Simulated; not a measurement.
# Ru (P6_3/mmc, 2 atoms in the cell): phonons up a ladder of methods

Which level is worth its cost for the vibrations of Ru (P6_3/mmc, 2 atoms in the cell)?

Method: DFT PBEsol, scalar-relativistic, plane waves, PAW, in the first sound run; inputs show where later runs differ.

## Step 1: The structure

It takes space group P6_3/mmc (No. 194, hexagonal). The conventional cell has a = 2.706 Å, b = 2.706 Å, c = 4.282 Å, α = 90.00°, β = 90.00°, γ = 120.00°. Nearest to Ru lie 12 Ru at 2.65 to 2.71 Å.

## Step 2: Relaxation

The cell and atoms are relaxed, since residual forces and stress would shift the frequencies.

Input file input.yaml:

```yaml
crystal:
  lattice:
    - [2.7058, 0.0, 0.0]
    - [-1.3529, 2.3432915376, 0.0]
    - [0.0, 0.0, 4.2819]
  atoms:
    - { symbol: Ru, position: [0.3333333333, 0.6666666667, 0.25] }
    - { symbol: Ru, position: [0.6666666667, 0.3333333333, 0.75] }
kpoints:
  mp_grid: { grid: [18, 18, 10] }
hamiltonian:
  xc: pbesol
scf:
  occupations: { method: gaussian, width: 0.1 }
output:
  forces: true
  stress: true
  eigenvalues: true
relax:
  adjacent_minimum: "off"
  f_tol: 0.005
  max_steps: 80
  cell: { stress_tol: 0.05 }
```

Started as:

```console
dft run input.yaml --threads 4 --pin off --max-ram 16384MiB --backend cpu --events-out ev --progress --plain --runs-dir out
```

Numbers of over 12 decimals in the logs are rounded to 6 here.

Log:

```text
Engine: dft, aarch64-unknown-linux-gnu
Pseudopotentials: kind: paw
Pseudopotential: Ru, paw, valence charge 16, recommended cutoff 420 eV (normal), Ru.paw
Functional definition: PBEsol
  exchange = pbesol_x
  correlation = pbesol_c
Crystal: 2 atoms, lattice volume = 27.149 Å³
Basis set: ecut = 420 eV, 537 PW (Γ), exchange–correlation on 40×40×60 points (8 copies of the dense FFT grid, shifted against one another)
Bands: 20, of which v1, the nominal top of the filled ones, is band 16 counted from 1 (15 counted from 0)
Symmetry: 24 space group operations
Space group: P63/mmc (ITA 194), of the structure as read, at distance tolerance 3.0e-5 Å
k-points: 222 of 3240
Non-local potential: Ru, projectors of the file, l = 0: 3, l = 1: 2, l = 2: 2, l = 3: 1
PAW form: soft (Blöchl's): semilocal exchange-correlation on the pseudo side does not see the compensation charge
PAW frozen core: Ru, regenerated for the run's functional, and the local potential with it (the file was generated under x = pbe(κ = 0.804, μ = 0.219515), c = pbe(β = 0.066725))
PAW one-centre angular grid: Ru, 590 points (default); XC on 64 Gauss nodes
Initial density: superposition of atomic densities (neutral atoms: chi_scale 0, normalization atom), corrected by the library's trained network
Initial wavefunctions: pseudopotential atomic-orbital guess
Functional: x = pbesol(κ = 0.804, μ = 0.123457), c = pbesol(β = 0.046)
SCF iter   1: F=—  HF=-11633.004442 eV  |F-HF|=—  |Δ(HF+E_count)|=         —  Δρ=1.05e-2  dr2=1.84e-2  ethr=1.77e-3  ⟨swp⟩=5.0  Hψ=17134  notcnv=0
preconditioner: auto → none  [metal: Δε(μ)=0.008 eV  Ē_g=5.873 eV  σ=0.100 eV  W_gap=0.04  n_scr=8 (ndim 8)  ℏωp=28.5 eV  f_vac=0.000  D(μ)=1.80/eV (n_scr^D=22)  sad-step TF]
SCF iter   2: F=—  HF=-11633.001869 eV  |F-HF|=—  |Δ(HF+E_count)|=   2.57e-3  Δρ=5.49e-3  dr2=4.63e-3  ethr=5.76e-5  ⟨swp⟩=2.8  Hψ=8122  notcnv=0
SCF iter   3: F=—  HF=-11633.001071 eV  |F-HF|=—  |Δ(HF+E_count)|=   7.97e-4  Δρ=3.54e-4  dr2=1.02e-5  ethr=1.45e-5  ⟨swp⟩=2.0  Hψ=6189  notcnv=0
SCF iter   4: F=—  HF=-11633.001064 eV  |F-HF|=—  |Δ(HF+E_count)|=   7.35e-6  Δρ=8.62e-5  dr2=1.18e-6  ethr=3.19e-8  ⟨swp⟩=2.0  Hψ=7972  notcnv=0
iter 5 did not close the SCF: its close was put off for the readings that it lacked (scf_convergence_deferred on its scf_iter line)
SCF iter   5: F=-11633.001064 eV  HF=-11633.001064 eV  |F-HF|=2.35e-8  |Δ(HF+E_count)|=   2.11e-7  Δρ=1.90e-5  dr2=4.05e-8  ethr=3.70e-9  ⟨swp⟩=2.0  Hψ=7348  notcnv=0
SCF iter   6: F=-11633.001064 eV  HF=-11633.001064 eV  |F-HF|=9.42e-10  |Δ(HF+E_count)|=   1.27e-8  Δρ=4.01e-6  dr2=2.37e-9  ethr=1.27e-10  ⟨swp⟩=3.1  Hψ=17300  notcnv=0
SCF 1 converged in 6 iterations: F = -11633.001064 eV  dr2 = 2.37e-9
  greatest PAW one-centre occupation: 0.998 electrons in one spin orbital (limit 2), on the Ru atom at site 1 (counted from 0), in its partial waves of l = 0
relax step   1: F+E_penalty+E_count = -11633.00106393 eV  Δ(F+E_penalty+E_count) = +0.000e0 eV  max|allowed force component| = 5.551e-17 eV/Å  Δτ_max = 0.0000 Å  P = -6.338 GPa  Ω = 27.149 Å³  (6 SCF iters, dr2 threshold 1.00e-7 eV, accepted)
Crystal: 2 atoms, lattice volume = 26.070 Å³
Initial density: handed on by an earlier stage of this run
Initial wavefunctions: those handed on with the density
iter 1 solved again at ethr=7.17e-6 eV; its pass at ethr=3.10e-3 eV (dr2=2.29e-3 eV) is discarded
SCF iter   1: F=—  HF=-11632.998495 eV  |F-HF|=—  |Δ(HF+E_count)|=         —  Δρ=3.11e-3  dr2=1.76e-3  ethr=7.17e-6  ⟨swp⟩=2.0  Hψ=23028  notcnv=0
preconditioner: auto → none  [metal: Δε(μ)=0.003 eV  Ē_g=6.177 eV  σ=0.100 eV  W_gap=0.02  n_scr=8 (ndim 8)  ℏωp=29.1 eV  f_vac=0.000  D(μ)=1.71/eV (n_scr^D=22)]
SCF iter   2: F=—  HF=-11632.998198 eV  |F-HF|=—  |Δ(HF+E_count)|=   2.97e-4  Δρ=1.34e-3  dr2=1.61e-4  ethr=5.49e-6  ⟨swp⟩=2.0  Hψ=6097  notcnv=0
SCF iter   3: F=—  HF=-11632.998203 eV  |F-HF|=—  |Δ(HF+E_count)|=   4.79e-6  Δρ=3.51e-4  dr2=1.24e-5  ethr=5.02e-7  ⟨swp⟩=1.0  Hψ=4441  notcnv=0
iter 4 did not close the SCF: its close was put off for the readings that it lacked (scf_convergence_deferred on its scf_iter line)
SCF iter   4: F=-11632.998207 eV  HF=-11632.998207 eV  |F-HF|=2.15e-8  |Δ(HF+E_count)|=   3.93e-6  Δρ=2.76e-5  dr2=3.50e-8  ethr=3.89e-8  ⟨swp⟩=2.5  Hψ=7803  notcnv=0
iter 5 did not close the SCF: its close was put off for the readings that it lacked (scf_convergence_deferred on its scf_iter line)
SCF iter   5: F=-11632.998207 eV  HF=-11632.998207 eV  |F-HF|=6.35e-10  |Δ(HF+E_count)|=   1.79e-8  Δρ=5.13e-6  dr2=1.49e-9  ethr=1.09e-10  ⟨swp⟩=2.3  Hψ=6803  notcnv=0
SCF iter   6: F=-11632.998207 eV  HF=-11632.998207 eV  |F-HF|=1.82e-11  |Δ(HF+E_count)|=  4.80e-10  Δρ=1.60e-6  dr2=1.13e-10  ethr=4.66e-12  ⟨swp⟩=1.2  Hψ=11552  notcnv=0
SCF 2 converged in 6 iterations: F = -11632.998207 eV  dr2 = 1.13e-10
relax step   2: F+E_penalty+E_count = -11632.99820701 eV  Δ(F+E_penalty+E_count) = +2.857e-3 eV  max|allowed force component| = 1.850e-17 eV/Å  Δτ_max = 0.0000 Å  P = +7.825 GPa  Ω = 26.070 Å³  energy of the carried Pulay correction = +2.919e-4 eV  (6 SCF iters, dr2 threshold 2.00e-7 eV, rejected (line search))
Crystal: 2 atoms, lattice volume = 26.656 Å³
iter 1 solved again at ethr=1.55e-6 eV; its pass at ethr=3.10e-3 eV (dr2=4.95e-4 eV) is discarded
SCF iter   1: F=—  HF=-11633.011664 eV  |F-HF|=—  |Δ(HF+E_count)|=         —  Δρ=1.68e-3  dr2=5.25e-4  ethr=1.55e-6  ⟨swp⟩=2.0  Hψ=22656  notcnv=0
preconditioner: auto → none  [metal: Δε(μ)=0.004 eV  Ē_g=5.993 eV  σ=0.100 eV  W_gap=0.02  n_scr=8 (ndim 8)  ℏωp=28.8 eV  f_vac=0.000  D(μ)=1.77/eV (n_scr^D=22)]
SCF iter   2: F=—  HF=-11633.011584 eV  |F-HF|=—  |Δ(HF+E_count)|=   7.93e-5  Δρ=7.33e-4  dr2=5.00e-5  ethr=1.55e-6  ⟨swp⟩=2.0  Hψ=6107  notcnv=0
SCF iter   3: F=—  HF=-11633.011569 eV  |F-HF|=—  |Δ(HF+E_count)|=   1.48e-5  Δρ=1.87e-4  dr2=3.83e-6  ethr=1.56e-7  ⟨swp⟩=1.0  Hψ=4440  notcnv=0
SCF iter   4: F=—  HF=-11633.011570 eV  |F-HF|=—  |Δ(HF+E_count)|=   2.76e-7  Δρ=1.60e-5  dr2=1.24e-8  ethr=1.20e-8  ⟨swp⟩=2.7  Hψ=7794  notcnv=0
SCF iter   5: F=—  HF=-11633.011570 eV  |F-HF|=—  |Δ(HF+E_count)|=   5.12e-7  Δρ=2.36e-6  dr2=3.30e-10  ethr=3.88e-11  ⟨swp⟩=2.2  Hψ=7013  notcnv=0
SCF iter   6: F=—  HF=-11633.011570 eV  |F-HF|=—  |Δ(HF+E_count)|=  1.02e-10  Δρ=7.45e-7  dr2=2.38e-11  ethr=1.00e-12  ⟨swp⟩=6.0  Hψ=20957  notcnv=0
SCF iter   7: F=-11633.011570 eV  HF=-11633.011570 eV  |F-HF|=5.46e-12  |Δ(HF+E_count)|=  1.82e-12  Δρ=1.41e-7  dr2=2.60e-12  ethr=1.00e-12  ⟨swp⟩=5.0  Hψ=17359  notcnv=0
SCF 3 converged in 7 iterations: F = -11633.011570 eV  dr2 = 2.60e-12
relax step   3: F+E_penalty+E_count = -11633.01157026 eV  Δ(F+E_penalty+E_count) = -1.051e-2 eV  max|allowed force component| = 4.163e-17 eV/Å  Δτ_max = 0.0000 Å  P = -0.268 GPa  Ω = 26.656 Å³  energy of the carried Pulay correction = +1.321e-4 eV  (7 SCF iters, accepted)
[...]
relax step   4: F+E_penalty+E_count = -11633.01159365 eV  Δ(F+E_penalty+E_count) = -2.339e-5 eV  max|allowed force component| = 6.939e-17 eV/Å  Δτ_max = 0.0000 Å  P = -0.001 GPa  Ω = 26.636 Å³  energy of the carried Pulay correction = +1.377e-4 eV  (6 SCF iters, dr2 threshold 2.00e-7 eV, accepted)
Basis set: ecut = 420 eV, 537 PW (Γ), exchange–correlation on 36×36×60 points (8 copies of the dense FFT grid, shifted against one another)
Initial wavefunctions: pseudopotential atomic-orbital guess (no wavefunctions were taken with the density)
iter 1 solved again at ethr=1.39e-8 eV; its pass at ethr=3.10e-3 eV (dr2=4.45e-6 eV) is discarded
SCF iter   1: F=—  HF=-11633.011473 eV  |F-HF|=—  |Δ(HF+E_count)|=         —  Δρ=4.07e-5  dr2=6.99e-8  ethr=1.39e-8  ⟨swp⟩=3.0  Hψ=31231  notcnv=0
preconditioner: auto → none  [metal: Δε(μ)=0.001 eV  Ē_g=6.002 eV  σ=0.100 eV  W_gap=0.01  n_scr=8 (ndim 8)  ℏωp=28.8 eV  f_vac=0.000  D(μ)=1.77/eV (n_scr^D=22)]
SCF iter   2: F=—  HF=-11633.011445 eV  |F-HF|=—  |Δ(HF+E_count)|=   2.82e-5  Δρ=1.88e-5  dr2=1.27e-8  ethr=2.18e-10  ⟨swp⟩=2.1  Hψ=7854  notcnv=0
SCF iter   3: F=—  HF=-11633.011445 eV  |F-HF|=—  |Δ(HF+E_count)|=   3.07e-9  Δρ=2.60e-6  dr2=4.02e-10  ethr=3.96e-11  ⟨swp⟩=2.2  Hψ=8006  notcnv=0
iter 4 did not close the SCF: its close was put off for the readings that it lacked (scf_convergence_deferred on its scf_iter line)
SCF iter   4: F=-11633.011445 eV  HF=-11633.011445 eV  |F-HF|=3.64e-12  |Δ(HF+E_count)|=  9.46e-11  Δρ=4.22e-7  dr2=9.92e-12  ethr=1.26e-12  ⟨swp⟩=2.0  Hψ=7981  notcnv=0
iter 5 did not close the SCF: its close was put off for the readings that it lacked (scf_convergence_deferred on its scf_iter line)
SCF iter   5: F=-11633.011445 eV  HF=-11633.011445 eV  |F-HF|=1.82e-12  |Δ(HF+E_count)|=  3.64e-12  Δρ=4.32e-8  dr2=2.81e-13  ethr=1.00e-12  ⟨swp⟩=1.0  Hψ=4440  notcnv=0
iter 6 did not close the SCF: its close was put off for the readings that it lacked (scf_convergence_deferred on its scf_iter line)
SCF iter   6: F=-11633.011445 eV  HF=-11633.011445 eV  |F-HF|=0.00e0  |Δ(HF+E_count)|=    0.00e0  Δρ=9.26e-9  dr2=9.54e-15  ethr=1.00e-12  ⟨swp⟩=1.0  Hψ=4440  notcnv=0
iter 7 did not close the SCF: its close was put off for the readings that it lacked (scf_convergence_deferred on its scf_iter line)
SCF iter   7: F=-11633.011445 eV  HF=-11633.011445 eV  |F-HF|=0.00e0  |Δ(HF+E_count)|=    0.00e0  Δρ=2.68e-9  dr2=4.68e-16  ethr=1.00e-12  ⟨swp⟩=1.0  Hψ=4440  notcnv=0
SCF iter   8: F=-11633.011445 eV  HF=-11633.011445 eV  |F-HF|=3.64e-12  |Δ(HF+E_count)|=    0.00e0  Δρ=6.37e-10  dr2=5.96e-17  ethr=1.00e-12  ⟨swp⟩=2.0  Hψ=13082  notcnv=0
SCF 5 converged in 8 iterations: F = -11633.011445 eV  dr2 = 5.96e-17
relax step   5: F+E_penalty+E_count = -11633.01144494 eV  Δ(F+E_penalty+E_count) = +1.487e-4 eV  max|allowed force component| = 7.401e-17 eV/Å  Δτ_max = 0.0000 Å  P = +0.008 GPa  Ω = 26.636 Å³  stress off target by 1.70e-2 GPa  SCF on the basis re-selected at this cell (its energy is not comparable with the rows above)  (8 SCF iters)
basis re-selected at this cell: Δ(F+E_penalty+E_count) = +1.487e-4 eV, ΔP = +0.009 GPa vs the last step (what re-selecting the basis moved, of the pressure what is left beyond the Pulay correction that the steps carried, after the strain that the cell walked since its last selection, with what the two solves' SCF thresholds leave and, on support functions, any second-order correction that the steps lacked; it is no measure of the basis error at this ecutwfc). The dense FFT grid was sized anew with the basis: this SCF ran on 18×18×30 points, the steps before it on 20×20×30, so part of this shift can come from that change (see relax.cell in the input reference). [rest of the remark cut]
SCF converged after 8 iterations
Free energy (F): -11633.011445 eV
Harris-Foulkes:  -11633.011445 eV  (|F-HF|=3.64e-12)
Internal energy: -11633.002593 eV  (E = F + TS)
E sigma→0 (E₀):  -11633.007019 eV
Entropy (-TS):   -0.008852 eV (-4.426 meV/atom)
Fermi energy:    23.930532 eV
--- Per-component energies (eV) ---
  E_band       = -94.017048
  E_kinetic    = 1029.567551
  E_local      = -2476.184593  (includes V_loc(G=0)·N_el)
  E_nonlocal   = 689.359967
  E_hartree    = 793.131456
  E_xc         = -379.678338
  E_vxc        = -478.336215  (∫ρ·V_xc dr)
  E_paw        = -6798.798467  (= ΣΔE_a)
  E_vpaw       = -444.686231  (= ΣTr[D̂ρ^β])
  E_aug_tail   = -0.000439  (compensation charges beyond the density's cutoff)
  E_ewald      = -4490.906321
  E_core_change = 0.506592  (= ΣΔE_core)
  E_smearing   = -0.008852  (= −TS)
  E_closure    = -0.000000  (closes the sum)
  Σ components = -11633.011445   (vs F -11633.011445, Δ=0.00e0)
--- Forces (eV/Å), atoms counted from 1 ---
  atom   1  Ru    -0.00000000    -0.00000000    -0.00000000
  atom   2  Ru     0.00000000     0.00000000     0.00000000
  max |Σ_I F_I| component: 9.25e-18 eV/Å
--- Stress (GPa, compression-positive) ---
        0.003625      -0.000000       0.000000
       -0.000000       0.003625      -0.000000
        0.000000      -0.000000       0.017018
  P = ⅓ Tr σ = 0.0081 GPa (0.081 kbar)
--- Band table (eV; the first three rows and the last of 222) ---
  k-point 0: bands = [... 12 lower, 21.4456, 21.9625, 21.9625, 22.4987, 22.4987, 25.1685, 25.1685, 25.2042]
  k-point 1: bands = [... 12 lower, 21.3871, 21.8927, 21.8927, 22.6621, 22.6621, 24.8227, 25.1771, 25.1771]
  k-point 2: bands = [... 12 lower, 21.2314, 21.7112, 21.7112, 23.0541, 23.0541, 23.8924, 25.1710, 25.1710]
  k-point 221: bands = [... 12 lower, 21.1385, 21.1385, 22.7113, 22.7113, 25.2102, 25.2102, 32.5181, 32.5181]
--- Relaxed structure (4 steps of the walk, 3 accepted, 1 SCFs on fresh bases) ---
  F+E_penalty+E_count = -11633.01144494 eV   max|allowed force component| = 7.401e-17 eV/Å   (the final SCF, on the basis selected at the relaxed cell)
  cell:  # Å, volume = 26.6359 Å³
    - [2.689524, 0, 0.0]
    - [-1.344762, 2.329196, -5.643934090982865e-19]
    - [0.0, -1.0313168889406626e-18, 4.251921]
  atoms:
    - { symbol: Ru, position: [0.333333, 0.666667, 0.250000] }
    - { symbol: Ru, position: [0.666667, 0.333333, 0.75] }
```

It took 8.5 s on 4 threads of Arm Neoverse V1, shared host; peak memory 0.41 GiB.

The steps of the relaxation:

| step | energy less that of the first step (eV) | largest force component (eV/Å) | pressure (GPa) | volume (Å³) |
| --- | --- | --- | --- | --- |
| 1 | 0.0000 | 0.0000 | -6.34 | 27.15 |
| 2 | 0.0029 | 0.0000 | 7.82 | 26.07 |
| 3 | -0.0105 | 0.0000 | -0.27 | 26.66 |
| 4 | -0.0105 | 0.0000 | 0.00 | 26.64 |
| 5* | -0.0104 | 0.0000 | 0.01 | 26.64 |

Relaxation steps marked * repeat the geometry before them on a plane-wave basis chosen anew for their cell, so energy and pressure can jump there. Relaxation step 2 was tried and not accepted.

The run keeps the 24 symmetry operations that it works with, so distortions that break them were not tested.

| conventional cell, symmetrised | before | after | change |
| --- | --- | --- | --- |
| a (Å) | 2.706 | 2.690 | -0.6 % |
| b (Å) | 2.706 | 2.690 | -0.6 % |
| c (Å) | 4.282 | 4.252 | -0.7 % |
| volume (Å³/atom) | 13.57 | 13.32 | -1.9 % |

Final coordinates:

```xyz
2
Lattice="2.6895 0.0000 0.0000 -1.3448 2.3292 0.0000 0.0000 0.0000 4.2519" Properties=species:S:1:pos:R:3 pbc="T T T"
Ru    0.0000    1.5528    1.0630
Ru    1.3448    0.7764    3.1889
```

This step gave:

* pressure: 0.008089 GPa
* volume per atom: 13.32 Å³
* gap on the k-mesh: 0 eV

In this step the volume went from 13.57 to 13.32 Å³/atom.

## Step 3: Relaxing to small forces for the phonons

Phonons need a cell at rest on their own settings, so the relaxation is repeated with tight tolerances on forces and stress, using the mesh and the filling of the phonon run that follows.

Input file input.yaml:

```yaml
crystal:
  lattice:
    - [2.6895240089, 0.0, 0.0]
    - [-1.3447620045, 2.3291961158, 0.0]
    - [0.0, 0.0, 4.2519209242]
  atoms:
    - { symbol: Ru, position: [0.3333333333, 0.6666666667, 0.25] }
    - { symbol: Ru, position: [0.6666666667, 0.3333333333, 0.75] }
kpoints:
  mp_grid: { grid: [18, 18, 12] }
hamiltonian:
  xc: pbesol
scf:
  occupations: { method: methfessel_paxton, width: 0.2 }
output:
  forces: true
  stress: true
  eigenvalues: true
  write_density: true
  write_potential: true
  elf: true
  volumetric_format: npy
relax:
  adjacent_minimum: "off"
  f_tol: 0.001
  max_steps: 60
  cell: { stress_tol: 0.01 }
```

Log:

```text
[...]
Crystal: 2 atoms, lattice volume = 26.636 Å³
Basis set: ecut = 420 eV, 537 PW (Γ), exchange–correlation on 36×36×60 points (8 copies of the dense FFT grid, shifted against one another)
Bands: 20, of which v1, the nominal top of the filled ones, is band 16 counted from 1 (15 counted from 0)
Symmetry: 24 space group operations
[...]
k-points: 259 of 3888
[...]
k-point 258: bands = [... 12 lower, 21.1393, 21.1393, 22.7128, 22.7128, 25.2074, 25.2074, 32.5141, 32.5141]
--- Relaxed structure (3 steps of the walk, 3 accepted, 1 SCFs on fresh bases) ---
[...]
cell:  # Å, volume = 26.6350 Å³
    - [2.690424, 2.887712755729083e-11, 0.0]
    - [-1.345212, 2.329976, 0.0]
    - [0.0, 0.0, 4.248944]
  atoms:
    - { symbol: Ru, position: [0.333333, 0.666667, 0.25] }
    - { symbol: Ru, position: [0.666667, 0.333333, 0.750000] }
[key lines of the parts left out:]
SCF converged after 5 iterations
Free energy (F): -11633.008909 eV
Fermi energy:    23.942366 eV
P = ⅓ Tr σ = 0.0020 GPa (0.020 kbar)
```

Wall time 7 s (4 threads); peak memory 0.42 GiB.

Little changed from the start: no atom moved by 0.005 Å and no cell edge by 0.1 %.

This step gave:

```yaml
pressure: 0.002042 GPa
```

Electrostatic potential energy in the ac plane at fractional y = 0.333, with atoms of Ru within 0.2 Å of it. With pseudopotentials it is smooth inside the atoms' cores, unlike the true potential.

Ten even steps from '0' (-81 eV) to '9' (24 eV):
```
99999998877899
99999987555678
99999864222357
89999752000136
89999741000025
89999741000025
89999752000136
99999864222357
99999987555678
99999998877899
99999999999999
99999999999999
99999999999999
98888999999999
87777899999999
87667899999999
87667899999999
87777899999999
98888999999999
99999999999999
99999999999999
99999999999999
```
Columns run along a (2.7 Å; values clipped at the 3rd and 97th percentile), rows up along c (4.2 Å). Atoms in or near the plane, at fractional coordinates: Ru at (0.67, 0.75).

Valence density in the ac plane at fractional y = 0.333, with atoms of Ru within 0.2 Å of it. It is the smooth field of the valence electrons, not physical close to the nuclei.

Ten even steps from '_' (0.3 e/Å³) to '@' (10.0 e/Å³):
```
____________________________
______________..::--::::..__
____________..--++****==::..
____________::++%%@@%%##==::
__________..--**@@@@@@%%++::
__________..--**@@@@@@%%++::
____________::++%%@@%%##==::
____________..--++****==::..
______________..::--::::..__
____________________________
____________________________
____________________________
____________________________
____________________________
__........__________________
__........__________________
__........__________________
__........__________________
____________________________
____________________________
____________________________
____________________________
```
Columns run along a (2.7 Å), rows up along c (4.2 Å). Atoms in or near the plane, at fractional coordinates: Ru at (0.67, 0.75).

ELF in the ac plane at fractional y = 0.333, with atoms of Ru within 0.2 Å of it. It is the smooth field of the valence electrons, not physical close to the nuclei.

Ten even steps from '_' (0.21) to '@' (0.67):
```
............__..::----::..__
__..::..____::++##%%%%**==..
____....__..++%%@@@@@@@@##==
::__....__--##@@@@**##@@@@**
--__......==%%@@**..::##@@##
--__......==%%@@**..::##@@##
::__....__--##@@@@**##@@@@**
____....__..++%%@@@@@@@@##==
__..::..____::++##%%%%**==..
............__..::----::..__
..............__________....
..________..::::........::::
____________..::::::::::::..
__..::::....__..::::::::..__
::--====--::____..::::..____
--++**++==::..__........__..
--++**++==::..__........__..
::--====--::____..::::..____
__..::::....__..::::::::..__
____________..::::::::::::..
..________..::::........::::
..............__________....
```
Columns run along a (2.7 Å), rows up along c (4.2 Å). Atoms in or near the plane, at fractional coordinates: Ru at (0.67, 0.75).

The forces vanish by symmetry and the pressure is 0.002 GPa, within the tolerances set. The cell now holds 13.32 Å³/atom.

[end of part 1 of 3]

[Logs are printed without paths, hosts, clocks, repeated set-up lines and the standing remarks that a program may print on its own settings, such as how far it seeks lower states.]

[Hosts, paths, dates, database ids (printed as entryN), source tags and the programs' standing remarks are cut or masked in the printed files.]
